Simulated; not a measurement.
# Angle-resolved view of trilayer SnSeS, part 2 of 4

How far below the vacuum do the levels of trilayer SnSeS lie, and where along the normal do they sit? Spin–orbit coupling is left out of the bands unless a step names it.

DFT, PBEsol, plane-wave PAW, default files, scalar-relativistic.

So far, gap on the k-mesh (eV): step 3 (relaxing the atoms) 0.772.

## (4) Layer-resolved bands, DOS and potential

The main run: bands along the zone's path, each state's share in the top and middle regions, the DOS and the planar potential.

The input, input.yaml:

```yaml
crystal:
  lattice:
    - [3.7602027099, 0.0, 0.0]
    - [-1.8801013549, 3.2564310701, 0.0]
    - [0.0, 0.0, 30.7632708151]
  atoms:
    - { symbol: S, position: [0.6666666667, 0.3333333333, 0.7297260005] }
    - { symbol: Sn, position: [0.3333333333, 0.6666666667, 0.6830761874] }
    - { symbol: Se, position: [0.0, 0.0, 0.631507233] }
    - { symbol: S, position: [0.6666666667, 0.3333333333, 0.5488419733] }
    - { symbol: Sn, position: [0.3333333333, 0.6666666667, 0.5021452236] }
    - { symbol: Se, position: [0.0, 0.0, 0.450708682] }
    - { symbol: S, position: [0.6666666667, 0.3333333333, 0.3687371113] }
    - { symbol: Sn, position: [0.3333333333, 0.6666666667, 0.3219685126] }
    - { symbol: Se, position: [0.0, 0.0, 0.2704066283] }
kpoints:
  mp_grid: { grid: [12, 12, 1] }
scf:
  occupations: { method: fermi_dirac, width: 0.02 }
  n_extra_bands: 12
hamiltonian:
  xc: pbesol
  pseudopotentials: { kind: paw }
output:
  forces: true
  write_potential: true
  volumetric_format: []
  efg: { contact_densities: true }
  dos:
    projected: true
    de: 0.05
    e_range: [-30, 12]
    method: { smearing: { sigma: 0.12, scheme: gaussian } }
  eigenstates:
    kpoints:
      - [0.33333333, 0.33333333, 0.0]
      - [0.31666667, 0.31666667, 0.0]
      - [0.3, 0.3, 0.0]
      - [0.28333333, 0.28333333, 0.0]
      - [0.26666667, 0.26666667, 0.0]
      - [0.25, 0.25, 0.0]
      # [... 40 more points ...]
      - [0.36666667, 0.26666667, 0.0]
      - [0.35, 0.3, 0.0]
    e_range: [-8.0, 6.0]
    unfold:
      supercell_matrix: [[1, 0, 0], [0, 1, 0], [0, 0, 1]]
      layers:
        axis: 3
        edges: [0.140381, 0.34299, 0.427631, 0.572501, 0.657291, 0.859751]
efield:
  axis: 3
  dipole_correction: true
```

Started as:

```bash
dft run input.yaml --threads 4 --pin off --max-ram 8192MiB --backend cpu --events-out ev --progress --plain --runs-dir out
```

Numbers of over 12 decimals in the logs are rounded to 6 here.

The program printed:

```text
[...]
Sn: output.efg is read without spin–orbit coupling, which moves field gradients at and beside such atoms by some per cent and up to a factor of two; PAW files take it under magnetization.noncollinear and magnetization.spin_orbit
[...]
Crystal: 9 atoms, lattice volume = 376.691 Å³
Basis set: ecut = 420 eV, 7351 PW (Γ), exchange–correlation on 54×54×432 points (8 copies of the dense FFT grid, shifted against one another)
Bands: 66, of which v1, the nominal top of the filled ones, is band 54 counted from 1 (53 counted from 0)
Symmetry: 6 space group operations
[...]
k-points: 19 of 144 (time reversal used)
[...]
SCF iter   1: F=—  HF=-36779.861570 eV  |F-HF|=—  |Δ(HF+E_count)|=         —  Δρ=3.21e-3  dr2=9.32e-2  ethr=1.77e-3  p=-0.047 e·Å  D=-2.27e-2 V/Å  ΔV_dip=0.70 eV  dr2_dipole=1.67e-2  V_vac-E_F(+/−)=5.97/5.27 eV  ⟨swp⟩=9.4  Hψ=5527  notcnv=0  defer=3
[...]
SCF iter  10: F=-36779.837786 eV  HF=-36779.837786 eV  |F-HF|=4.81e-8  |Δ(HF+E_count)|=   3.41e-7  Δρ=2.07e-6  dr2=1.55e-8  ethr=9.26e-11  p=-0.038 e·Å  D=-1.83e-2 V/Å  ΔV_dip=0.56 eV  dr2_dipole=4.23e-11  V_vac-E_F(+/−)=5.96/5.39 eV  ⟨swp⟩=19.2  Hψ=10398  notcnv=0
SCF 1 converged in 10 iterations: F = -36779.837786 eV  dr2 = 1.55e-8
[...]
efield: sawtooth ramp at fractional position 0.9501 (kept from the solve that this one continues, or follows in the run), width 0.1000; the density the first Hamiltonian is built on has a dipole p = -0.038 e·Å; the dipole correction subtracts the counter field D = -1.83e-2 V/Å, which shifts the + side's vacuum level by +0.56 eV against the − side's; the planar-averaged density in the ramp window peaks in size at 6.2e-6 e/Å³
[...]
SCF converged after 10 iterations
Free energy (F): -36779.837786 eV
[...]
Internal energy: -36779.837786 eV  (E = F + TS)
E sigma→0 (E₀):  -36779.837786 eV
Fermi energy:    2.166466 eV
Dipole field:    D = -0.018338 V/Å  (p = -0.038175 e·Å, saw-weighted, corrected)
Work function:   Φ+ = 5.9569 eV   Φ− = 5.3928 eV
[...]
--- Forces (eV/Å), atoms counted from 1 ---
  atom   1  S     -0.00000000     0.00000000     0.06834674
  atom   2  Sn     0.00000000    -0.00000000     0.08942503
  atom   3  Se     0.00000000    -0.00000000     0.01359883
  atom   4  S      0.00000000     0.00000000     0.01360173
  atom   5  Sn    -0.00000000    -0.00000000     0.01289987
  atom   6  Se    -0.00000000    -0.00000000    -0.01271750
  atom   7  S      0.00000000     0.00000000    -0.01877226
  atom   8  Sn    -0.00000000     0.00000000    -0.08107435
  atom   9  Se     0.00000000    -0.00000000    -0.08529550
  max |Σ_I F_I| component: 1.26e-5 eV/Å
--- PAW observables at the nuclei: V_zz in 10²¹ V/m², potentials from the cell's mean, atoms counted from 1 ---
  atom   1  S  V_zz =    -6.735322   η = 0.0000   by run symmetry: allowed
            electrostatic potential = -1628.177909 V   contact ρ = 19704.802718 e/Å³
  atom   2  Sn V_zz =    +0.872891   η = 0.0000   by run symmetry: allowed
            electrostatic potential = -8163.748462 V   contact ρ = 1234535.067408 e/Å³
  atom   3  Se V_zz =    -5.069189   η = 0.0000   by run symmetry: allowed
            electrostatic potential = -4704.281418 V   contact ρ = 262408.683044 e/Å³
  atom   4  S  V_zz =    -5.813200   η = 0.0000   by run symmetry: allowed
            electrostatic potential = -1627.954835 V   contact ρ = 19705.662084 e/Å³
  atom   5  Sn V_zz =    +1.163715   η = 0.0000   by run symmetry: allowed
            electrostatic potential = -8163.631650 V   contact ρ = 1234538.934784 e/Å³
  atom   6  Se V_zz =    -4.749253   η = 0.0000   by run symmetry: allowed
            electrostatic potential = -4704.121681 V   contact ρ = 262408.808371 e/Å³
  atom   7  S  V_zz =    -5.744222   η = 0.0000   by run symmetry: allowed
            electrostatic potential = -1627.848004 V   contact ρ = 19705.682599 e/Å³
  atom   8  Sn V_zz =    +0.869835   η = 0.0000   by run symmetry: allowed
            electrostatic potential = -8163.508865 V   contact ρ = 1234537.260478 e/Å³
  atom   9  Se V_zz =    -6.880377   η = 0.0000   by run symmetry: allowed
            electrostatic potential = -4704.083199 V   contact ρ = 262406.320113 e/Å³
--- Band table (eV; the first three rows and the last of 19) ---
  k-point 0: bands = [... 50 lower, 1.4615, 1.4719, 1.6165, 1.6165, 2.9002, 3.5794, 4.1416, 4.5889, ... 8 higher]
  k-point 1: bands = [... 50 lower, 1.3267, 1.4689, 1.6373, 1.6917, 3.4038, 3.8044, 4.1199, 5.0157, ... 8 higher]
  k-point 2: bands = [... 50 lower, 1.2170, 1.4353, 1.6367, 1.7345, 3.5647, 3.8805, 4.1680, 5.4137, ... 8 higher]
  k-point 18: bands = [... 50 lower, 0.6271, 0.7595, 1.3058, 1.4192, 2.9368, 3.6176, 4.2737, 6.5516, ... 8 higher]
```

It took 43 s on 4 threads of AMD EPYC 7B13 (Zen 3), shared host; peak memory 1.5 GiB.

Numbers from this step:

```yaml
free_energy: -36779.8378 eV
fermi_energy: 2.166 eV
gap_on_the_k_mesh: 0.7095 eV
zero_of_energy: valence-band maximum
share_of_occupied_states_in_no_projected_shell: 0.0051 of the occupied states in the window
ionisation_potential_upper_face: 6.318 eV
upper_vacuum_level_less_the_lowest_empty_level_kohn_sham_affinity: 5.609 eV
ionisation_potential_lower_face: 5.754 eV
```

A(k,E), total over k along the path and E. Zero: valence-band maximum.

Ten even steps from '0' (0.1 eV⁻¹) to '9' (7.2 eV⁻¹), each cell a mean:
```
011122366467777433332222342100
000000013531112433233344310000
000000000134344210000000000000
100000000012331000000000000001
112233444432223432100000000221
112222111122222222232100024221
111000000001210001123333431111
000000000000100000001122100000
111111222345654443211111000001
333444345789998656665544444333
333333466668987532345555554333
322235555687578975321222234333
122344435752224567654333321111
012333345310000333556666544210
344444453000000023222333454443
875544420000000002221100024578
665443100000000000123222223566
222210000011111000012232232222
000000002221112221000011110000
000000243222112233310000000000
000024310000000001243100000000
123431000000000000012433332211
```
Columns: k along the path (Å⁻¹) from 0 to 2.64; rows upwards: E (eV) from -7.34 to 4.59.

A(k,E), top over k along the path and E. Zero: valence-band maximum.

Values in eV⁻¹, 12 rows by 16 columns, each cell a mean:
```
0.09 0.12 0.15 0.29 0.70 0.78 0.71 0.72 0.66 0.54 0.51 0.50 0.49 0.41 0.11 0.09
0.07 0.06 0.06 0.08 0.13 0.31 0.49 0.44 0.19 0.09 0.06 0.07 0.08 0.05 0.05 0.07
0.41 0.45 0.52 0.56 0.57 0.58 0.53 0.56 0.58 0.48 0.25 0.08 0.06 0.12 0.40 0.41
0.15 0.14 0.09 0.07 0.07 0.11 0.24 0.17 0.09 0.18 0.42 0.56 0.56 0.52 0.21 0.16
0.18 0.19 0.24 0.29 0.31 0.41 0.53 0.47 0.43 0.39 0.29 0.24 0.22 0.14 0.15 0.17
0.67 0.63 0.56 0.62 0.93 1.18 1.84 1.54 0.82 0.54 0.68 0.77 0.77 0.80 0.70 0.68
0.32 0.36 0.66 0.75 0.85 1.16 0.46 0.80 1.24 1.14 0.81 0.54 0.51 0.41 0.32 0.32
0.36 0.58 0.60 0.81 0.77 0.15 0.07 0.09 0.41 0.57 0.57 0.82 0.88 0.89 0.68 0.37
1.21 0.97 0.78 0.46 0.09 0.04 0.04 0.04 0.06 0.30 0.49 0.31 0.18 0.33 0.81 1.19
0.24 0.24 0.14 0.07 0.11 0.25 0.28 0.27 0.18 0.08 0.15 0.34 0.45 0.41 0.31 0.24
0.05 0.06 0.14 0.52 0.52 0.37 0.33 0.34 0.45 0.56 0.31 0.07 0.07 0.06 0.05 0.05
0.41 0.57 0.55 0.14 0.05 0.04 0.04 0.04 0.04 0.08 0.38 0.59 0.54 0.53 0.49 0.40
```
Columns: k along the path (Å⁻¹) from 0 to 2.64; rows upwards: E (eV) from -7.34 to 4.59.

A(k,E), middle over k along the path and E. Zero: valence-band maximum.

Values in eV⁻¹, 12 rows by 16 columns, each cell a mean:
```
0.18 0.25 0.33 0.59 1.03 1.10 1.27 1.20 0.99 0.79 0.77 0.74 0.73 0.75 0.27 0.17
0.10 0.08 0.08 0.09 0.17 0.67 0.92 0.86 0.38 0.16 0.11 0.15 0.19 0.09 0.06 0.10
0.38 0.45 0.63 0.74 0.77 0.74 0.61 0.66 0.72 0.49 0.30 0.11 0.09 0.14 0.42 0.39
0.38 0.35 0.22 0.13 0.13 0.20 0.38 0.30 0.19 0.40 0.59 0.74 0.76 0.74 0.43 0.38
0.30 0.28 0.36 0.53 0.59 0.76 1.03 0.89 0.76 0.64 0.43 0.33 0.30 0.18 0.23 0.30
0.63 0.70 0.66 0.78 1.18 1.59 2.03 1.76 1.05 0.92 1.12 1.15 1.07 1.03 0.71 0.63
0.63 0.61 0.86 1.06 1.12 1.53 1.12 1.45 1.66 1.18 0.65 0.59 0.67 0.65 0.68 0.64
0.40 0.71 0.88 0.86 1.12 0.39 0.13 0.19 0.70 0.92 1.14 1.16 1.18 0.98 0.74 0.40
1.44 1.17 0.97 0.93 0.27 0.06 0.05 0.05 0.14 0.56 0.53 0.42 0.31 0.67 1.15 1.43
0.78 0.71 0.50 0.13 0.12 0.27 0.31 0.30 0.19 0.13 0.42 0.60 0.65 0.65 0.66 0.78
0.07 0.08 0.11 0.46 0.62 0.43 0.36 0.38 0.54 0.59 0.24 0.12 0.16 0.13 0.09 0.07
0.22 0.55 0.77 0.39 0.12 0.11 0.12 0.11 0.11 0.22 0.64 0.69 0.46 0.41 0.31 0.22
```
Columns: k along the path (Å⁻¹) from 0 to 2.64; rows upwards: E (eV) from -7.34 to 4.59.

A(k,E), bottom over k along the path and E. Zero: valence-band maximum.

Values in eV⁻¹, 12 rows by 16 columns, each cell a mean:
```
0.18 0.26 0.37 0.61 1.00 0.96 1.05 1.02 0.74 0.52 0.51 0.47 0.44 0.53 0.21 0.16
0.06 0.05 0.05 0.07 0.13 0.53 0.59 0.62 0.39 0.16 0.11 0.15 0.18 0.07 0.04 0.05
0.32 0.34 0.42 0.49 0.49 0.43 0.38 0.38 0.45 0.32 0.13 0.06 0.05 0.07 0.24 0.32
0.25 0.25 0.17 0.10 0.09 0.16 0.33 0.25 0.14 0.29 0.48 0.48 0.44 0.51 0.35 0.26
0.12 0.11 0.14 0.22 0.26 0.41 0.77 0.58 0.38 0.27 0.20 0.22 0.25 0.13 0.11 0.12
0.58 0.60 0.57 0.67 1.05 1.35 1.37 1.39 0.93 0.79 0.91 0.96 0.94 0.84 0.60 0.58
0.51 0.53 0.72 0.81 0.70 0.81 0.51 0.66 1.08 0.85 0.47 0.41 0.43 0.45 0.56 0.52
0.20 0.45 0.49 0.55 0.68 0.17 0.07 0.10 0.33 0.57 0.73 0.75 0.76 0.68 0.48 0.20
1.06 0.79 0.71 0.58 0.12 0.04 0.03 0.03 0.07 0.34 0.35 0.21 0.16 0.35 0.70 1.05
0.43 0.42 0.28 0.07 0.06 0.12 0.15 0.14 0.09 0.07 0.26 0.45 0.47 0.48 0.47 0.44
0.04 0.05 0.07 0.29 0.49 0.45 0.41 0.43 0.48 0.43 0.13 0.07 0.10 0.08 0.06 0.04
0.07 0.31 0.53 0.32 0.09 0.07 0.08 0.07 0.08 0.18 0.48 0.44 0.24 0.20 0.15 0.07
```
Columns: k along the path (Å⁻¹) from 0 to 2.64; rows upwards: E (eV) from -7.34 to 4.59.

Peaks of A(k,E) at the labelled points: for each region the eleven nearest the zero at most, each over 6 % of that point's highest, and the highest may be left out; weight and spread sum the levels within three half widths or 0.3 eV, so near peaks share levels. Peaks of the spectral function, the first 40 of 114 rows:

```tsv
point	weight on	E (eV)	A (1/eV)	weight near the peak	rms spread of levels (eV)
K	total	-4.04	6.724	7	0.285
K	total	-3.7	6.112	6	0.245
K	total	-1.86	3.643	2	0.08
K	total	-1.12	4.004	2	0.066
K	total	-0.44	4.045	2	0.057
K	total	1.14	2.343	1	0
K	total	1.82	2.394	1	0
K	total	2.46	2.324	1	0
K	top	-3.86	1.688	1.469	0.232
K	top	-3.7	1.586	1.502	0.23
K	top	-1.9	0.499	0.248	0.079
K	top	-1.12	1.032	0.534	0.066
K	top	-0.46	0.857	0.416	0.056
K	top	1.14	0.244	0.089	0
K	top	1.82	0.646	0.281	0
K	top	2.46	0.583	0.253	0
K	middle	-4.5	1.667	1.158	0.186
K	middle	-4.04	1.884	1.968	0.304
K	middle	-3.68	1.607	1.681	0.251
K	middle	-1.86	1.201	0.685	0.08
K	middle	-1.14	0.45	0.16	0.064
K	middle	-0.44	1.457	0.755	0.057
K	middle	1.14	0.889	0.399	0
K	middle	1.82	0.226	0.058	0
K	middle	2.46	0.892	0.403	0
K	bottom	-4.06	1.647	1.549	0.281
K	bottom	-3.7	1.187	1.146	0.215
K	bottom	-1.82	0.92	0.506	0.08
K	bottom	-1.1	1.057	0.547	0.065
K	bottom	-0.42	0.459	0.199	0.055
K	bottom	1.14	0.5	0.212	0
K	bottom	1.82	0.667	0.292	0
K	bottom	2.46	0.294	0.114	0
Γ	total	-5.1	2.329	1	0
Γ	total	-2.16	2.682	1	0
Γ	total	-1.32	10.62	7	0.146
Γ	total	-0.36	11.74	7	0.099
Γ	total	1.1	2.548	1	0
Γ	total	1.78	2.62	1	0
Γ	total	2.34	2.83	2	0.224
```

The DOS has structure finer than the step of the table below, so its rows give means over 1 eV, whole bins alone (the curve runs from -23.3 to 4.34 eV). Peaks (eV: height): total -21.3: 77.9, -11.9: 11.1, -0.5: 10.9; S 3p -2.9: 3.27, -1.6: 3.80, -1.1: 3.72, -0.5: 4.14; Se 4p -2.9: 2.29, -1.6: 3.39, -1.1: 4.68, -0.5: 6.24; Sn 5p -12.2: 1.23, -4.4: 1.42, -2.9: 1.69, 4.1: 3.32; S 3s -11.9: 4.88.

The DOS by E, zero at the valence-band maximum; means over each step; 7 of 8 lines; values in states/eV/cell:

```tsv
E (eV)	total	S 3p	Se 4p	Sn 5p	S 3s	Se 4s	Sn 5s
-22	1.14	0.00228	0.00206	4.3e-4	0.00268	0.00230	6.7e-5
-21	28.9	0.0374	0.0339	0.00777	0.0265	0.0235	9.2e-4
-20	0	0	0	0	0	0	0
-19	0	0	0	0	0	0	0
-18	0	0	0	0	0	0	0
-17	0	0	0	0	0	0	0
-16	0	0	0	0	0	0	0
-15	0	0	0	0	7.1e-6	7.9e-6	7.0e-6
-14	1.05	0.0210	0.0255	0.0920	0.299	0.356	0.258
-13	2.99	0.0509	0.0608	0.528	0.884	1.10	0.352
-12	7.51	0.0475	0.0472	0.998	3.10	3.10	0.156
-11	0.445	0.00304	0.00133	0.0363	0.237	0.154	0.00852
-10	0	0	0	0	0	0	0
-9	0	0	0	0	0	0	0
-8	0.486	0.0985	0.0818	6.6e-4	0.0105	0.0107	0.281
-7	3.40	0.663	0.565	0.0115	0.189	0.172	1.78
-6	1.89	0.367	0.352	0.00441	0.239	0.205	0.709
-5	2.26	0.706	0.677	0.623	0.0798	0.0695	0.0780
-4	4.59	1.68	1.38	1.25	0.0886	0.0940	0.0404
-3	6.42	2.73	1.97	1.40	0.0972	0.0885	0.0688
-2	5.86	2.70	2.14	0.759	0.0721	0.0663	0.0444
-1	7.91	3.22	4.06	0.348	0.0520	0.0415	0.0682
0	3.18	1.20	1.82	0.0702	0.0155	0.0123	0.0100
1	2.07	0.592	0.606	0.0587	0.0180	0.0117	0.666
2	3.88	1.13	1.10	0.173	0.0446	0.0122	1.27
3	0.297	0.0191	0.0378	0.151	0.0188	0.0242	0.0191
```

Sums over each group's atoms; a table of it gives point samples, which can step over narrow peaks. DOS of the group against E, zero at the valence-band maximum; 7 of 17 lines; values in states/eV:

```tsv
E (eV)	other layers: S 3p	other layers: Se 4p	layer 1: S 3p	layer 3: Se 4p	other layers: Se 4s	other layers: S 3s	layer 2: Sn 5p
-16	0	0	0	0	0	0	0
-14	0.0146	0.0198	0.00180	0.00159	0.296	0.285	0.00604
-12	0.0310	0.0272	0.00996	0.0177	2.55	2.40	0.405
-10	0	0	0	0	0	0	0
-8	0.00153	0.00125	7.4e-6	1.4e-5	7.2e-5	7.0e-5	0
-6	0.164	0.134	0.0986	0.115	0.102	0.111	0.00122
-4	1.30	0.916	0.508	0.527	0.0627	0.0581	0.457
-2	1.85	1.78	1.14	0.566	0.0499	0.0584	0.331
0	0.504	0.446	0.206	0.458	0.00400	0.0160	0.0236
2	0.846	0.813	0.470	0.457	0.00718	0.0394	0.0685
4	0.221	0.354	0.0507	0.0883	0.129	0.174	0.488
```

Simulated valence spectra by photon energy, shown to 13 eV, since a deeper line would dwarf them at some energies; the 100 % can be that line's tail at the edge; this run's widths, added to any smearing of the DOS itself: Gaussian 0.45 eV, Lorentzian 0.05 eV plus 0.05 an eV of depth. Intensity against binding energy, zero at the valence-band maximum; values in % of the maximum within 13 eV:

```tsv
binding energy (eV)	21.2 eV	40.8 eV	100 eV	1486.7 eV	9251.7 eV
-1	1.01	1.58	1.65	1.53	0.584
0	32.0	28.1	31.0	23.3	7.67
1	80.7	67.1	92.7	60.8	22.0
2	55.5	49.9	77.5	43.0	17.8
3	54.9	51.4	69.3	45.3	21.3
4	37.2	37.2	43.8	33.5	17.2
5	16.9	18.4	19.8	20.0	12.8
6	9.04	21.7	23.7	24.2	25.8
7	12.1	26.0	30.8	33.8	41.5
8	2.58	6.77	7.25	9.58	10.5
9	0.582	5.03	4.32	5.42	4.03
10	0.309	8.14	6.74	8.07	6.18
11	-	33.0	27.6	28.3	25.2
12	-	92.7	80.8	98.6	99.3
```

Maxima picked by a test of local sharpness, so broad peaks and shoulders can be missing; peaks within 0.45 eV of a curve's cut are left out. Valence peaks, by row:

```tsv
photon energy (eV)	binding energy (eV)	height (% of the maximum within 13 eV)	main shell	its share (%)
21.2	7.139	12.34	Se 4p	54.72
21.2	2.739	58.39	Se 4p	44.35
21.2	0.5387	100	Se 4p	66.82
40.8	21.14	789.9	Sn 4d	99.85
40.8	11.79	100	S 3s	76.33
40.8	7.039	26.12	Sn 5s	31.04
40.8	2.689	55.98	S 3p	39.85
40.8	0.5387	84.29	Se 4p	58.71
100	21.14	518.4	Sn 4d	99.75
100	11.79	86.27	S 3s	72.42
100	7.039	31.04	S 3p	45.97
100	2.639	78.05	S 3p	88.2
100	2.139	78.32	S 3p	89.54
100	0.5887	100	S 3p	87.96
1487	21.19	830.3	Sn 4d	99.86
1487	11.89	100	S 3s	45.49
1487	7.139	34.54	Sn 5s	53.11
1487	2.789	46.84	Se 4p	45.63
1487	0.5387	72.81	Se 4p	73.77
9252	21.24	111	Sn 4d	99.09
9252	11.94	100	Se 4s	63.5
9252	7.139	43.07	Sn 5s	78.2
9252	2.839	21.59	Se 4p	35.55
9252	0.5887	24.68	Se 4p	76.78
```

The planar mean, electrostatic potential oscillates, so the rows of the table below give means over windows of 2.78 Å about each position, cut where the curve ends. Its maxima inside the range that stand out by 2 % of the span (Å: eV): 10.0: -1.22, 12.5: 4.27, 15.4: -1.10, 18.1: 4.46, 21.1: -0.959, 27.9: 6.32. Its minima: 9.1: -4.45, 11.0: -5.41, 14.7: -4.42, 16.5: -5.31, 20.2: -4.23, 22.1: -5.14.

From the valence-band maximum. Planar mean, electrostatic potential against z; means over each step:

```tsv
z (Å)	planar mean, electrostatic potential (eV)
1.39	5.83
4.17	5.75
6.95	3.23
9.73	-3.50
12.51	-0.0948
15.29	-3.44
18.07	0.119
20.85	-3.27
23.63	2.88
26.41	6.32
29.19	6.26
```

Shapes are the site's partial DOS without matrix elements, which overweights lines from ligand s bands. Intensity against emission energy less the core level's binding energy, zero at the valence-band maximum; read off at these points; 7 of 10 lines; values in % of the unpolarised maximum:

```tsv
emission energy less the core level's binding energy (eV)	S K-beta	S K-beta, E along x	S K-beta, E along y	S K-beta, E along z	S L2,3	Se K-beta valence	Se K-beta valence, E along x
-23.0	0.269	0.267	0.267	0.272	0.313	0.836	0.817
-22.0	0.504	0.504	0.504	0.504	0.646	1.03	1.00
-21.0	0.662	0.669	0.669	0.648	0.919	1.15	1.13
-20.0	0.411	0.412	0.412	0.408	0.582	1.16	1.14
-19.0	0.326	0.322	0.322	0.333	0.616	1.20	1.17
-18.0	0.333	0.326	0.326	0.348	0.814	1.32	1.28
-17.0	0.380	0.366	0.366	0.406	1.20	1.52	1.47
-16.0	0.468	0.441	0.441	0.523	2.05	1.83	1.75
-15.0	0.669	0.591	0.591	0.824	4.79	2.33	2.19
-14.0	1.25	0.991	0.991	1.76	18.5	3.08	2.85
-13.0	1.88	1.55	1.55	2.56	48.0	3.85	3.59
-12.0	1.96	1.68	1.68	2.51	99.1	4.40	4.21
-11.0	1.60	1.53	1.53	1.75	35.4	5.02	4.97
-10.0	1.82	1.92	1.92	1.61	6.55	6.40	6.52
-9.0	3.07	3.49	3.49	2.24	2.94	9.35	9.76
-8.0	8.90	11.1	11.1	4.54	3.18	15.0	15.9
-7.0	18.5	21.7	21.7	12.1	9.22	22.3	22.7
-6.0	18.4	17.0	17.0	21.3	10.8	29.6	29.0
-5.0	31.2	32.4	32.4	28.8	5.21	41.9	42.1
-4.0	58.2	61.3	61.3	51.9	4.72	58.9	59.5
-3.0	84.7	87.6	87.6	79.0	5.13	75.7	74.9
-2.4	91.4	93.0	93.0	88.3	4.84	85.2	82.7
-2.0	94.2	93.0	93.0	96.7	4.06	91.5	87.6
-1.3	99.9	89.7	89.7	120	2.96	99.6	94.3
-1.0	98.6	84.2	84.2	127	2.81	99.5	94.4
-0.9	97.1	81.6	81.6	128	2.74	98.7	93.7
0.0	48.5	37.0	37.0	71.4	1.12	73.2	70.0
1.0	9.43	7.71	7.71	12.9	0.222	37.0	35.3
```

Sums over each group's atoms; left-over states aren't shared out by site. Site centres, by row:

```tsv
group	element	shell	occupied states	centre of occupied part (eV)	centre up to the window's top (eV)
layer 1	S	3s	1.793	-10.97	-10.38
layer 1	S	3p	4.515	-2.492	-1.921
layer 2	Sn	5s	1.278	-7.74	-4.458
layer 2	Sn	5p	2.036	-5.574	-3.532
layer 2	Sn	4d	9.998	-21.04	-21.04
layer 3	Se	4s	1.835	-11.2	-10.78
layer 3	Se	4p	4.398	-2.371	-1.777
middle	Sn	5s	1.29	-7.808	-4.617
middle	Sn	5p	2.049	-5.713	-3.07
middle	Sn	4d	9.998	-21.17	-21.17
other layers	S	3s	3.597	-11.19	-10.44
other layers	S	3p	9.01	-2.877	-2.244
other layers	Se	4s	3.666	-11.39	-10.84
other layers	Se	4p	8.807	-2.498	-1.832
other layers	Sn	5s	1.285	-7.944	-4.704
other layers	Sn	5p	2.039	-5.83	-2.858
other layers	Sn	4d	9.998	-21.28	-21.28
```

[end of part 2 of 4]

[Logs are printed without paths, hosts, clocks, repeated set-up lines and the standing remarks that a program may print on its own settings, such as how far it seeks lower states.]

[Hosts, paths, dates, database ids (printed as entryN), source tags and the programs' standing remarks are cut or masked in the printed files.]

[Maps of the electrostatic potential energy from the program leave out the sawtooth potential of an applied field or a dipole correction, so their vacuum need not be flat; work functions include it.]
